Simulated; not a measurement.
**Where Rh_Be puts its levels in the gap of Be3N2 (P6_3/mmc)**

Wanted: the transition levels of a substitutional impurity in Be3N2 (P6_3/mmc), from a cell of 120 host atoms with 1 Be taken out and 1 Rh put in.

Method: place-levels on PBEsol runs: charge-transition levels and formation energies with image-charge correction and potential alignment at the atomic sites.

Most raw output is cut from this account.

## 1. The structure

The cell holds 120 atoms: 71 Be, 48 N and 1 Rh. Cell: a = 9.829 Å, b = 9.829 Å, c = 9.710 Å, α = 90.0°, β = 90.0°, γ = 120.0°. It derives from Be3N2 (space group P6_3/mmc). Nearest the centre at fractional (0.500, 0.500, 0.750): Rh106 at 0.00 Å, N118 at 1.64 Å, N119 at 1.64 Å, N30 at 1.64 Å, Be94 at 2.34 Å, Be97 at 2.34 Å, Be9 at 2.34 Å, Be6 at 2.34 Å.

Screening for the image-charge correction: ε∞ = (4.54, 4.54, 5.47), ε0 = (11.71, 11.71, 32.82), computed on the host (DFPT, PBEsol).

The cell's shortest repeat is 9.7 Å.

## 2. What was run first

Levels follow from differences of total energies between charge states, each relaxed by itself.

Random displacements of about 0.05 Å break the site symmetry at the start, so that the relaxation can reach a distorted minimum if there is one. Forces are taken at one point at (¼, ¼, ¼). The cell holds 1 electron more than the neutral one, with a uniform background that keeps it neutral on the whole.

The sampling was tested on the host first: at the k-points planned (1x1x1 shifted 0.25 0.25 0.25) its energy lies -0.001 eV an atom from the dense-mesh value, under the bound of 0.02 eV set for this test; that bounds the host's error, not the defect's.

One state's input; the others differ in charge, spin, start and seed, and in occupations where the table says so.

qm1.relax/input.yaml

```yaml
crystal:
  lattice:
    - [8.51188336, 4.91433815, 0.0]
    - [-8.51188336, 4.91433815, 0.0]
    - [0.0, 0.0, 9.71005664]
  atoms:
    - { symbol: Be, position: [0.0, 0.33333333, 0.07824696] }
    - { symbol: Be, position: [0.16666667, 0.16666667, 0.07824696] }
    - { symbol: Be, position: [0.33333333, 0.0, 0.07824696] }
    - { symbol: Be, position: [0.0, 0.16666667, 0.57824696] }
    - { symbol: Be, position: [0.16666667, 0.0, 0.57824696] }
    - { symbol: Be, position: [0.33333333, 0.33333333, 0.57824696] }
    - { symbol: Be, position: [0.0, 0.16666667, 0.92175304] }
    - { symbol: Be, position: [0.16666667, 0.0, 0.92175304] }
    - { symbol: Be, position: [0.33333333, 0.33333333, 0.92175304] }
    - { symbol: Be, position: [0.0, 0.33333333, 0.42175304] }
    - { symbol: Be, position: [0.16666667, 0.16666667, 0.42175304] }
    - { symbol: Be, position: [0.33333333, 0.0, 0.42175304] }
    - { symbol: Be, position: [0.0, 0.0, 0.25] }
    - { symbol: Be, position: [0.16666667, 0.33333333, 0.25] }
    - { symbol: Be, position: [0.33333333, 0.16666667, 0.25] }
    - { symbol: Be, position: [0.0, 0.0, 0.75] }
    - { symbol: Be, position: [0.16666667, 0.33333333, 0.75] }
    - { symbol: Be, position: [0.33333333, 0.16666667, 0.75] }
    - { symbol: "N", position: [0.0, 0.0, 0.0] }
    - { symbol: "N", position: [0.16666667, 0.33333333, 0.0] }
    - { symbol: "N", position: [0.33333333, 0.16666667, 0.0] }
    - { symbol: "N", position: [0.0, 0.0, 0.5] }
    - { symbol: "N", position: [0.16666667, 0.33333333, 0.5] }
    - { symbol: "N", position: [0.33333333, 0.16666667, 0.5] }
    - { symbol: "N", position: [0.0, 0.33333333, 0.25] }
    - { symbol: "N", position: [0.16666667, 0.16666667, 0.25] }
    - { symbol: "N", position: [0.33333333, 0.0, 0.25] }
    - { symbol: "N", position: [0.0, 0.16666667, 0.75] }
    - { symbol: "N", position: [0.16666667, 0.0, 0.75] }
    - { symbol: "N", position: [0.33333333, 0.33333333, 0.75] }
    - { symbol: Be, position: [0.0, 0.83333333, 0.07824696] }
    - { symbol: Be, position: [0.16666667, 0.66666667, 0.07824696] }
    - { symbol: Be, position: [0.33333333, 0.5, 0.07824696] }
    - { symbol: Be, position: [0.0, 0.66666667, 0.57824696] }
    - { symbol: Be, position: [0.16666667, 0.5, 0.57824696] }
    - { symbol: Be, position: [0.33333333, 0.83333333, 0.57824696] }
    - { symbol: Be, position: [0.0, 0.66666667, 0.92175304] }
    - { symbol: Be, position: [0.16666667, 0.5, 0.92175304] }
    - { symbol: Be, position: [0.33333333, 0.83333333, 0.92175304] }
    - { symbol: Be, position: [0.0, 0.83333333, 0.42175304] }
    - { symbol: Be, position: [0.16666667, 0.66666667, 0.42175304] }
    - { symbol: Be, position: [0.33333333, 0.5, 0.42175304] }
    - { symbol: Be, position: [0.0, 0.5, 0.25] }
    - { symbol: Be, position: [0.16666667, 0.83333333, 0.25] }
    - { symbol: Be, position: [0.33333333, 0.66666667, 0.25] }
    - { symbol: Be, position: [0.0, 0.5, 0.75] }
    - { symbol: Be, position: [0.16666667, 0.83333333, 0.75] }
    - { symbol: Be, position: [0.33333333, 0.66666667, 0.75] }
    - { symbol: "N", position: [0.0, 0.5, 0.0] }
    - { symbol: "N", position: [0.16666667, 0.83333333, 0.0] }
    - { symbol: "N", position: [0.33333333, 0.66666667, 0.0] }
    - { symbol: "N", position: [0.0, 0.5, 0.5] }
    - { symbol: "N", position: [0.16666667, 0.83333333, 0.5] }
    - { symbol: "N", position: [0.33333333, 0.66666667, 0.5] }
    - { symbol: "N", position: [0.0, 0.83333333, 0.25] }
    - { symbol: "N", position: [0.16666667, 0.66666667, 0.25] }
    - { symbol: "N", position: [0.33333333, 0.5, 0.25] }
    - { symbol: "N", position: [0.0, 0.66666667, 0.75] }
    - { symbol: "N", position: [0.16666667, 0.5, 0.75] }
    - { symbol: "N", position: [0.33333333, 0.83333333, 0.75] }
    - { symbol: Be, position: [0.5, 0.33333333, 0.07824696] }
    - { symbol: Be, position: [0.66666667, 0.16666667, 0.07824696] }
    - { symbol: Be, position: [0.83333333, 0.0, 0.07824696] }
    - { symbol: Be, position: [0.5, 0.16666667, 0.57824696] }
    - { symbol: Be, position: [0.66666667, 0.0, 0.57824696] }
    - { symbol: Be, position: [0.83333333, 0.33333333, 0.57824696] }
    - { symbol: Be, position: [0.5, 0.16666667, 0.92175304] }
    - { symbol: Be, position: [0.66666667, 0.0, 0.92175304] }
    - { symbol: Be, position: [0.83333333, 0.33333333, 0.92175304] }
    - { symbol: Be, position: [0.5, 0.33333333, 0.42175304] }
    - { symbol: Be, position: [0.66666667, 0.16666667, 0.42175304] }
    - { symbol: Be, position: [0.83333333, 0.0, 0.42175304] }
    - { symbol: Be, position: [0.5, 0.0, 0.25] }
    - { symbol: Be, position: [0.66666667, 0.33333333, 0.25] }
    - { symbol: Be, position: [0.83333333, 0.16666667, 0.25] }
    - { symbol: Be, position: [0.5, 0.0, 0.75] }
    - { symbol: Be, position: [0.66666667, 0.33333333, 0.75] }
    - { symbol: Be, position: [0.83333333, 0.16666667, 0.75] }
    - { symbol: "N", position: [0.5, 0.0, 0.0] }
    - { symbol: "N", position: [0.66666667, 0.33333333, 0.0] }
    - { symbol: "N", position: [0.83333333, 0.16666667, 0.0] }
    - { symbol: "N", position: [0.5, 0.0, 0.5] }
    - { symbol: "N", position: [0.66666667, 0.33333333, 0.5] }
    - { symbol: "N", position: [0.83333333, 0.16666667, 0.5] }
    - { symbol: "N", position: [0.5, 0.33333333, 0.25] }
    - { symbol: "N", position: [0.66666667, 0.16666667, 0.25] }
    - { symbol: "N", position: [0.83333333, 0.0, 0.25] }
    - { symbol: "N", position: [0.5, 0.16666667, 0.75] }
    - { symbol: "N", position: [0.66666667, 0.0, 0.75] }
    - { symbol: "N", position: [0.83333333, 0.33333333, 0.75] }
    - { symbol: Be, position: [0.5, 0.83333333, 0.07824696] }
    - { symbol: Be, position: [0.66666667, 0.66666667, 0.07824696] }
    - { symbol: Be, position: [0.83333333, 0.5, 0.07824696] }
    - { symbol: Be, position: [0.5, 0.66666667, 0.57824696] }
    - { symbol: Be, position: [0.66666667, 0.5, 0.57824696] }
    - { symbol: Be, position: [0.83333333, 0.83333333, 0.57824696] }
    - { symbol: Be, position: [0.5, 0.66666667, 0.92175304] }
    - { symbol: Be, position: [0.66666667, 0.5, 0.92175304] }
    - { symbol: Be, position: [0.83333333, 0.83333333, 0.92175304] }
    - { symbol: Be, position: [0.5, 0.83333333, 0.42175304] }
    - { symbol: Be, position: [0.66666667, 0.66666667, 0.42175304] }
    - { symbol: Be, position: [0.83333333, 0.5, 0.42175304] }
    - { symbol: Be, position: [0.5, 0.5, 0.25] }
    - { symbol: Be, position: [0.66666667, 0.83333333, 0.25] }
    - { symbol: Be, position: [0.83333333, 0.66666667, 0.25] }
    - { symbol: Rh, position: [0.5, 0.5, 0.75] }
    - { symbol: Be, position: [0.66666667, 0.83333333, 0.75] }
    - { symbol: Be, position: [0.83333333, 0.66666667, 0.75] }
    - { symbol: "N", position: [0.5, 0.5, 0.0] }
    - { symbol: "N", position: [0.66666667, 0.83333333, 0.0] }
    - { symbol: "N", position: [0.83333333, 0.66666667, 0.0] }
    - { symbol: "N", position: [0.5, 0.5, 0.5] }
    - { symbol: "N", position: [0.66666667, 0.83333333, 0.5] }
    - { symbol: "N", position: [0.83333333, 0.66666667, 0.5] }
    - { symbol: "N", position: [0.5, 0.83333333, 0.25] }
    - { symbol: "N", position: [0.66666667, 0.66666667, 0.25] }
    - { symbol: "N", position: [0.83333333, 0.5, 0.25] }
    - { symbol: "N", position: [0.5, 0.66666667, 0.75] }
    - { symbol: "N", position: [0.66666667, 0.5, 0.75] }
    - { symbol: "N", position: [0.83333333, 0.83333333, 0.75] }
  host:
    repeats: [2, 2, 1]
    atoms:
      - { symbol: Be, position: [0.0, 0.66666667, 0.07824696] }
      - { symbol: Be, position: [0.33333333, 0.33333333, 0.07824696] }
      # ... 28 more atoms of the perfect host
total_charge: -1
basis:
  ecutwfc: 420
  xc_grid: 2
hamiltonian:
  xc: pbesol
kpoints:
  mp_grid: { grid: [1, 1, 1], shift: [0.25, 0.25, 0.25] }
scf:
  occupations: { method: fixed }
  max_iter: 80
output:
  forces: true
  charged_corrections:
    epsilon: [4.54, 4.54, 5.47]
    static_epsilon: [11.71, 11.71, 32.82]
    defect_position: [0.5, 0.5, 0.75]
relax:
  f_tol: 0.02
  max_steps: 80
  random_displacement: { amplitude: 0.05, seed: 6993 }
checkpoint:
  write: "../qm1.relax.run"
  compress: false
  write_wavefunctions: true
  write_every: 100000
```

Launch:

```sh
$ dft run input.yaml --threads 8 --pin off --max-ram 22609MiB --backend cpu --events-out ev --progress --plain --runs-dir out
```

The relaxed structure is kept and the sampling changed to a 2×2×2 shifted mesh.

The run of this state that the levels use, under PBEsol:

qm1.point/input.yaml

```yaml
crystal:
  checkpoint: "../qm1.relax.run"
  host: checkpoint
total_charge: -1
basis:
  ecutwfc: 420
  xc_grid: 2
hamiltonian:
  xc: pbesol
kpoints:
  mp_grid: { grid: [2, 2, 2], shift: [0.5, 0.5, 0.5] }
scf:
  occupations: { method: fermi_dirac, width: 0.01 }
  max_iter: 80
output:
  forces: true
  eigenvalues: true
  charged_corrections:
    epsilon: [4.54, 4.54, 5.47]
    static_epsilon: [11.71, 11.71, 32.82]
    defect_position: [0.5, 0.5, 0.75]
  eigenstates: { localisation: true }
  populations: true
  band_densities: [{ bands: [v1, v1] }, { bands: [c1, c1] }]
  write_density: true
  write_potential: true
  volumetric_format: npy
  elf: true
checkpoint:
  read: "../qm1.relax.run"
  write: "../qm1.point.run"
  compress: false
  write_wavefunctions: false
  write_every: 100000
```

Relaxations under PBEsol at one point at (¼, ¼, ¼); times on 8 threads of Arm Neoverse V2, shared host:

| charge | moment (μB) | occupations | outcome | steps | largest displacement against the far atoms (Å) | time |
| --- | --- | --- | --- | --- | --- | --- |
| −1 | 0 | fixed | converged | 17 | 0.50 | 2.3 min |
| −1 | 2 | fixed | converged | 6 | 0.33 | 97 s |
| 0 | 1 | fixed | converged | 23 | 0.38 | 6 min |
| 0 | 3 | fixed | converged | 6 | 0.34 | 95 s |
| +1 | 0 | fixed | converged | 29 | 0.29 | 5.9 min |
| +1 | 4 | fixed | converged | 7 | 0.34 | 2.7 min |
| +1 | 2 | fixed | converged | 23 | 0.34 | 9.3 min |
| +2 | 1 | fixed | converged | 19 | 0.34 | 9.6 min |
| +2 | 5 | fixed | converged | 10 | 0.28 | 3.5 min |
| +2 | 3 | fixed | converged | 10 | 0.33 | 3.8 min |

Single points under PBEsol at a 2×2×2 shifted mesh; times on 8 threads of Arm Neoverse V2, shared host:

| charge | moment (μB) | occupations | outcome | time |
| --- | --- | --- | --- | --- |
| −1 | 0 | fermi-dirac | converged | 74 s |
| −1 | 2 | fermi-dirac | converged | 2.8 min |
| 0 | 1 | fermi-dirac | converged | 2.3 min |
| 0 | 3 | fermi-dirac | converged | 2.7 min |
| +1 | 0 | fermi-dirac | converged | 90 s |
| +1 | 4 | fermi-dirac | converged | 2.4 min |
| +1 | 2 | fermi-dirac | converged | 2.7 min |
| +2 | 1 | fermi-dirac | converged | 2.6 min |
| +2 | 5 | fermi-dirac | converged | 2.4 min |
| +2 | 3 | fermi-dirac | converged | 2.6 min |

Distances (Å) from Rh106 to the nearest atoms after relaxation with PBEsol:

| charge | moment (μB) | 1. | 2. | 3. | 4. | 5. | 6. |
| --- | --- | --- | --- | --- | --- | --- | --- |
| −1 | 0 | N 1.94 | N 1.94 | N 2.10 | Be 2.24 | Be 2.24 | Be 2.30 |
| −1 | 2 | N 1.96 | N 1.97 | N 1.97 | Be 2.34 | Be 2.35 | Be 2.35 |
| 0 | 1 | N 1.89 | N 1.90 | N 1.96 | Be 2.31 | Be 2.32 | Be 2.35 |
| 0 | 3 | N 1.97 | N 1.97 | N 1.97 | Be 2.40 | Be 2.40 | Be 2.40 |
| +1 | 0 | N 1.86 | N 1.86 | N 1.86 | Be 2.39 | Be 2.39 | Be 2.41 |
| +1 | 4 | N 1.89 | N 1.97 | N 1.99 | Be 2.40 | Be 2.40 | N 2.45 |
| +1 | 2 | N 1.91 | N 1.91 | N 1.95 | Be 2.40 | Be 2.40 | Be 2.40 |
| +2 | 1 | N 1.91 | N 1.91 | N 1.92 | N 2.24 | N 2.24 | Be 2.43 |
| +2 | 5 | N 1.94 | N 1.94 | N 1.94 | N 2.18 | Be 2.35 | Be 2.35 |
| +2 | 3 | N 1.86 | N 1.86 | N 1.98 | Be 2.41 | Be 2.42 | N 2.42 |

## 3. Levels against the band edges, PBEsol

A charged cell interacts with its images and the background, and its potential has another zero than the host's. place-levels removes the first by a point-charge model, screened by the static dielectric constant since the ions have relaxed around the charge, and the second by comparing potentials at atoms far from the defect.

The host is a run of the defect-free crystal in the same cutoffs, grids and k-points, so that basis and sampling errors cancel in part in the differences. Its band edges come from a run of the primitive cell that searches the zone for them. The host is run in a cell of 30 atoms on a matching mesh. Chemical potentials are energies per atom of Be (hcp) and Rh (fcc), run with the same functional and cutoff.

levels.point.yaml

```yaml
host:
  run: host.point.run
  levels_from: { run: edges.point.run }
states: [qm1.point.run, qm1_M2.point.run, q0_M1.point.run, q0_M3.point.run, qp1.point.run, qp1_M4.point.run, qp1_M2.point.run, qp2_M1.point.run, qp2_M5.point.run, qp2_M3.point.run]
geometry_from:
  qm1.point.run: qm1.relax.run
  qm1_M2.point.run: qm1_M2.relax.run
  q0_M1.point.run: q0_M1.relax.run
  q0_M3.point.run: q0_M3.relax.run
  qp1.point.run: qp1.relax.run
  qp1_M4.point.run: qp1_M4.relax.run
  qp1_M2.point.run: qp1_M2.relax.run
  qp2_M1.point.run: qp2_M1.relax.run
  qp2_M5.point.run: qp2_M5.relax.run
  qp2_M3.point.run: qp2_M3.relax.run
  host.point.run: host.relax.run
chemical_potentials:
  Be:
    energy: -90.352386
    dataset: <sha256 of the dataset>
  Rh:
    energy: -6338.748191
    dataset: <sha256 of the dataset>
epsilon: [4.54, 4.54, 5.47]
static_epsilon: [11.71, 11.71, 32.82]
vertical:
  - { from: qm1.point.run, to: qm1.point_neutral.run }
  - { from: qm1_M2.point.run, to: qm1_M2.point_neutral.run }
  - { from: qp1.point.run, to: qp1.point_neutral.run }
  - { from: qp1_M4.point.run, to: qp1_M4.point_neutral.run }
  - { from: qp1_M2.point.run, to: qp1_M2.point_neutral.run }
  - { from: qp2_M1.point.run, to: qp2_M1.point_neutral.run }
  - { from: qp2_M5.point.run, to: qp2_M5.point_neutral.run }
  - { from: qp2_M3.point.run, to: qp2_M3.point_neutral.run }
```

Launch:

```sh
$ dft place-levels levels.point.yaml -- --threads 8 --pin off --max-ram 22609MiB
```

Elapsed: 2 s, on 8 threads of Arm Neoverse V2, shared host.

Under PBEsol the gap is 3.25 eV, (+2/+1) 0.95, (+1/0) 1.46, (0/−1) 1.87 eV.

Levels between the charges placed, in eV above the valence top:

|  | gap (eV) | (+2/+1) | (+1/0) | (0/−1) |
| --- | --- | --- | --- | --- |
| PBEsol | 3.25 | 0.95 | 1.46 | 1.87 |

Corrections by state:

| charge | moment (μB) | image terms and alignment (eV) | band filling (eV) | ε used | over the lowest of its charge, as the program ranks them, band filling apart (eV) |
| --- | --- | --- | --- | --- | --- |
| +2 | 1.0 | 1.325 | - | principal values (11.71, 11.71, 32.82) | 0.000 |
| +1 | 2.0 | 0.507 | - | principal values (11.71, 11.71, 32.82) | 0.000 |
| 0 | 1.0 | 0.000 | - | - | 0.000 |
| −1 | 0.0 | -0.241 | - | principal values (11.71, 11.71, 32.82) | 0.000 |
| +2 | 3.0 | 1.258 | - | principal values (11.71, 11.71, 32.82) | 1.264 |
| +2 | 5.0 | 1.211 | - | principal values (11.71, 11.71, 32.82) | 2.704 |
| +1 | 0.0 | 0.525 | - | principal values (11.71, 11.71, 32.82) | 0.199 |
| +1 | 4.0 | 0.500 | - | principal values (11.71, 11.71, 32.82) | 1.365 |
| 0 | 3.0 | 0.000 | - | - | 0.072 |
| −1 | 2.0 | -0.249 | - | principal values (11.71, 11.71, 32.82) | 0.305 |

The charged structures listed were also run neutral, and place-levels reads from each pair, by the potential or the spins, how wide the charge is by which they differ; that can be the carrier of either run.

| charge | rms radius (Å) | spread where it is widest against the cell (Å) | wide from (Å) | reading |
| --- | --- | --- | --- | --- |
| +2 | 2.2 | 1.32 | 1.47 | narrow |
| +1 | 2.0 | 1.38 | 1.47 | narrow |
| −1 | 1.9 | 1.20 | 1.47 | narrow |

The neutral runs of these pairs need not share the spin of the lowest neutral state, and very wide values only mean spread over the cell.

From the program's caveats on the states, each cut to its opening words:

- charge +2 (1 μB), +2 (5 μB): it parts from the run that its charge is read beside by 2 carriers, of which the mean alone is read, by its potential at epsilon [4.54, 4.54, 5.47], taken for [...]
- charge +2 (1 μB): the far atoms show a dipole or second moment of the defect's charge, for which the correction takes or leaves out 0.06 eV: further moments aren't read, and the [...]
- charge +2 (1 μB): its displacements don't fall off away from the defect: farther atoms stand 0.016 Å off the host's places
- charge +1 (2 μB): its displacements don't fall off away from the defect: farther atoms stand 0.092 Å off the host's places
- charge 0 (1 μB): its displacements don't fall off away from the defect: farther atoms stand 0.094 Å off the host's places
- charge −1: its displacements don't fall off away from the defect: farther atoms stand 0.082 Å off the host's places
- charge +2 (3 μB): it parts from the run at its places by a charge that spreads by about 1.5 Å along one vector (1.5 Å or more is wide), by its potential at epsilon [4.54, 4.54, [...]
- charge +2 (3 μB): its displacements don't fall off away from the defect: farther atoms stand 0.018 Å off the host's places
- charge +2 (3 μB): its moments are held at its close (magnetization.spin_locking), by a field of 0.343 eV a Bohr magneton, and its energy and levels are of the state that this [...]
- charge +2 (5 μB): its displacements don't fall off away from the defect: farther atoms stand 0.068 Å off the host's places
- charge +2 (5 μB): its moments are held at its close (magnetization.spin_locking), by a field of 0.444 eV a Bohr magneton, and its energy and levels are of the state that this [...]
- charge +1: its displacements don't fall off away from the defect: farther atoms stand 0.11 Å off the host's places
- charge +1 (4 μB): its moments are held at its close (magnetization.spin_locking), by a field of 0.522 eV a Bohr magneton, and its energy and levels are of the state that this [...]
- charge 0 (3 μB): its displacements don't fall off away from the defect: farther atoms stand 0.013 Å off the host's places

The host's formation energy from the elements is -1.122 eV per atom; it sets how far the chemical potentials can move.

Limit set by the element alone; other compounds of these elements are not counted. Chemical potentials from the elements' reference states: Be 0.00 eV, N -2.81 eV, Rh 0.00 eV. Formation energies (Be-rich), with the Fermi level at the valence top and at the conduction bottom (gap 3.25 eV):

| charge | at valence top (eV) | at conduction bottom (eV) | correction included (eV) |
| --- | --- | --- | --- |
| +2 | 5.50 | 11.99 | 1.33 |
| +1 | 6.45 | 9.69 | 0.51 |
| 0 | 7.91 | 7.91 | 0.00 |
| −1 | 9.78 | 6.53 | -0.24 |

Fermi level (eV), lowest formation energy (eV) and a bar from the least value:
```
     0.00       5.50 
     0.29       6.09 #######
     0.59       6.68 ###############
     0.88       7.27 ######################
     1.18       7.63 ##########################
     1.47       7.91 ##############################
     1.77       7.91 ##############################
     2.07       7.71 ###########################
     2.36       7.41 ########################
     2.66       7.12 ####################
     2.95       6.82 ################
     3.25       6.53 #############
```

(Part 1 of 2 ends here.)

[Logs are printed without paths, hosts, clocks, repeated set-up lines and the standing remarks that a program may print on its own settings, such as how far it seeks lower states.]

[Hosts, paths, dates, database ids (printed as entryN), source tags and the programs' standing remarks are cut or masked in the printed files.]

[Where a table of states has a column of steps, it counts the stored structures, which are thinned; the runs took as many ionic steps or more.]

[A defect's name tells the site on which it was built; relaxed atoms can leave that site.]

[For some hosts the program warned that the k-mesh of the response run may be too coarse for force constants and the static dielectric constant; such warnings are not shown here.]
